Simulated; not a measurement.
# Quasiparticle gap of SiC (P6_3mc)

Wanted: the fundamental gap of SiC (P6_3mc) with a many-body correction, and what it costs.

Program: an electronic-structure code. Level of theory: HSE06, then G0W0 on it, plane waves, PAW. Results are calculated unless marked as measured.

**The experiments to reproduce.**

- Gap 3.33 eV: band gap at cryogenic temperature; bulk crystal (literature value) (quoted in “Silicon carbide diodes for neutron detection”, 2020, arxiv:2009.14696).

Report form: the programs' logs are mostly left out.

In doubt: masses and optical values from hybrid runs of this build are listed as unsure (step 3), which bears on the screening that GW takes from such a start.

## Step 1: Starting point

The structure is hexagonal, space group P6_3mc (No. 186). The conventional cell has a = 3.074 Å, b = 3.074 Å, c = 5.045 Å, α = 90.00°, β = 90.00°, γ = 120.00°. Si has 4 C at 1.88 to 1.90 Å nearest. Nearest to C lie 4 Si at 1.88 to 1.90 Å. Farther neighbours are not listed.

The cell and positions are those that the Materials Project relaxed with its own functionals (PBE, PBE+U or r2SCAN), kept fixed.

## Step 2: The starting point: HSE06

The screened hybrid is the usual rung above semilocal functionals: a quarter of exact exchange, cut off beyond a few ångström.

This step: DFT, HSE06, plane waves, PAW; PAW set soft_1.

Contents of input.yaml:

```yaml
crystal:
  lattice:
    - [3.0735139282, 0.0, 0.0]
    - [-1.5367569641, 2.6617411407, 0.0]
    - [0.0, 0.0, 5.04524771]
  atoms:
    - { symbol: Si, position: [0.33333333, 0.66666667, 0.4996024] }
    - { symbol: Si, position: [0.66666667, 0.33333333, 0.9996024] }
    - { symbol: C, position: [0.33333333, 0.66666667, 0.8753976] }
    - { symbol: C, position: [0.66666667, 0.33333333, 0.3753976] }
kpoints:
  mp_grid: { grid: [6, 6, 4] }
  band_path:
    path:
      - [0.0, 0.0, 0.0]
      - [0.5, 0.0, 0.0]
      - [0.33333333, 0.33333333, 0.0]
      - [0.0, 0.0, 0.5]
      - [0.5, 0.0, 0.5]
      - [0.33333333, 0.33333333, 0.5]
    npoints: 1
hamiltonian:
  xc: hse06
  pseudopotentials: { kind: paw, paw: { folder: soft_1 } }
scf:
  occupations: { method: fixed }
  n_extra_bands: 5
output:
  eigenvalues: true
```

Command:

```bash
$ dft run input.yaml --threads 3 --pin off --max-ram 92160MiB --backend cuda --events-out ev --progress --plain --runs-dir out --devices 1 --max-vram 13GiB
```

The job ended after 13 s (1 × NVIDIA H100 80GB HBM3 (shared by 6 runs) with 3 threads of AMD EPYC 7R13 (Zen 3), shared host; peak memory 1.2 GiB; 13 s of CPU time).

Numbers from this step:

```
gap                     : 3.158 eV
valence top at          : Γ
conduction bottom at    : K
least direct gap        : 5.067 eV
exact-exchange fraction : 0.25
```

The gap is indirect, with the least direct gap 1.91 eV higher.

## Step 3: G0W0 on the 6×6×4 mesh

Now the one-shot GW correction: screening in the RPA, then the self-energy of the levels asked for. This step takes PAW set soft_1 files.

This step: G0W0 on HSE06, plane waves, PAW; PAW set soft_1.

input.yaml, the sections that differ from step 2:

```yaml
kpoints:
  mp_grid: { grid: [6, 6, 4] }
scf:
  occupations: { method: fixed }
gw:
  n_empty_bands: 123
  ecut_chi: 120
  qp_bands: [v2, c2]
  qp_kpoints: band_edges
  screening: { model: contour_deformation }
# crystal, hamiltonian: as in step 2
# output: removed
```

Run time: 28 s. Hardware: 1 × NVIDIA H100 80GB HBM3 (shared by 6 runs) with 3 threads; peak memory 1.4 GiB.

Numbers from this step:

```yaml
bands_summed: 131
rpa_eps_infinity_on_this_mesh_eigenvalues: 5.676, 5.696, 5.696
plane_waves_in_the_screening_matrix: 135
q_points_in_the_mesh: 144
g0w0_gap_on_the_mesh: 3.373 eV
k_of_the_valence_top: 0, 0, 0
k_of_the_conduction_bottom: 0.3333, 0.3333, 0
starting_gap_on_the_mesh: 3.158 eV
z_at_the_valence_top: 0.8131
z_at_the_conduction_bottom: 0.8406
least_direct_g0w0_gap_on_the_computed_points: 5.365 eV
```

The gap on the mesh goes from 3.16 eV to 3.37 eV, a correction of +0.22 eV. Between the two edge states, bare exchange in place of the xc potential would open the gap by 6.17 eV, and correlation takes back 5.95 eV.

Limits: finite bands, cutoff and mesh. v1 is the top filled band, c1 the lowest empty one. The levels before and after the correction (eV, zero at the valence-band top of each column):

|  | conduction bottom | valence top |
| --- | --- | --- |
| HSE06 | 3.16 | 0.00 |
| G0W0 | 3.37 | 0.00 |

|  | level | occupation | energy (eV) |
| --- | --- | --- | --- |
| HSE06 | Γ v2-v1 | 2 | 0.000 |
| HSE06 | Γ c1 | 0 | 5.980 |
| HSE06 | Γ c2 | 0 | 7.477 |
| HSE06 | (0.333 0.333 0) v2 | 2 | -4.405 |
| HSE06 | (0.333 0.333 0) v1 | 2 | -4.198 |
| HSE06 | (0.333 0.333 0) c1 | 0 | 3.158 |
| HSE06 | (0.333 0.333 0) c2 | 0 | 9.492 |
| G0W0 | Γ v2-v1 | 2 | 0.000 |
| G0W0 | Γ c1 | 0 | 6.331 |
| G0W0 | Γ c2 | 0 | 7.764 |
| G0W0 | (0.333 0.333 0) v2 | 2 | -4.461 |
| G0W0 | (0.333 0.333 0) v1 | 2 | -4.266 |
| G0W0 | (0.333 0.333 0) c1 | 0 | 3.373 |
| G0W0 | (0.333 0.333 0) c2 | 0 | 9.736 |

The parts of the quasiparticle energy at the two band edges (eV; QP = start + Σx + Σc − Vxc):

| run | edge | start | Σx | Σc | Vxc | Z | QP |
| --- | --- | --- | --- | --- | --- | --- | --- |
| G0W0 | valence top | 9.08 | -18.43 | 1.97 | -16.38 | 0.81 | 8.99 |
| G0W0 | conduction bottom | 12.23 | -6.06 | -3.98 | -10.17 | 0.84 | 12.37 |

For a hybrid start, Vxc holds its share of exact exchange.

## Step 4: Summary of results

- HSE06 gap: 3.16 eV, indirect
- G0W0 gap on the mesh: 3.37 eV, from k = Γ to k = (0.333, 0.333, 0.000)
- GW settings: 6×6×4 mesh, 123 empty bands, screening to 120 eV, PAW set soft_1 files
- known limits: not at the basis limit

In words: G0W0 changes the gap by +0.22 eV, from 3.16 eV to 3.37 eV on the mesh: the valence edge shifts by −0.08 eV and the conduction edge by +0.13 eV on the run's own scale. Z is 0.81 and 0.84 at the edges, as usual for well-defined quasiparticles. The GW step took 28 s, about 2.1 times the 13 s of the HSE06 step. Bands and cutoff are finite, so the gap is not at the basis limit. The miss can reach some tenths of an eV and take either sign; the mesh is an error of its own. Against experiment, by G0W0@HSE06: the gap of 3.37 eV lies +0.04 eV from the measured 3.33 eV (kind not stated, quoted 2020). The calculation has static nuclei and no excitons; a measured gap holds zero-point and thermal motion, which mostly lowers it.

[Paths, hosts, dates, memory and timing lines, banners, echoed tables and standing remarks are left out of the program output.]

[Logs are printed without paths, hosts, clocks, repeated set-up lines and the standing remarks that a program may print on its own settings, such as how far it seeks lower states.]

[Runs of the session that timed out or met a known fault of the program may be left out.]

[Cells called generated may have been cut or substituted from an entry of the Crystallography Open Database or the Materials Project.]

[Hosts, paths, dates, database ids (printed as entryN), source tags and the programs' standing remarks are cut or masked in the printed files.]
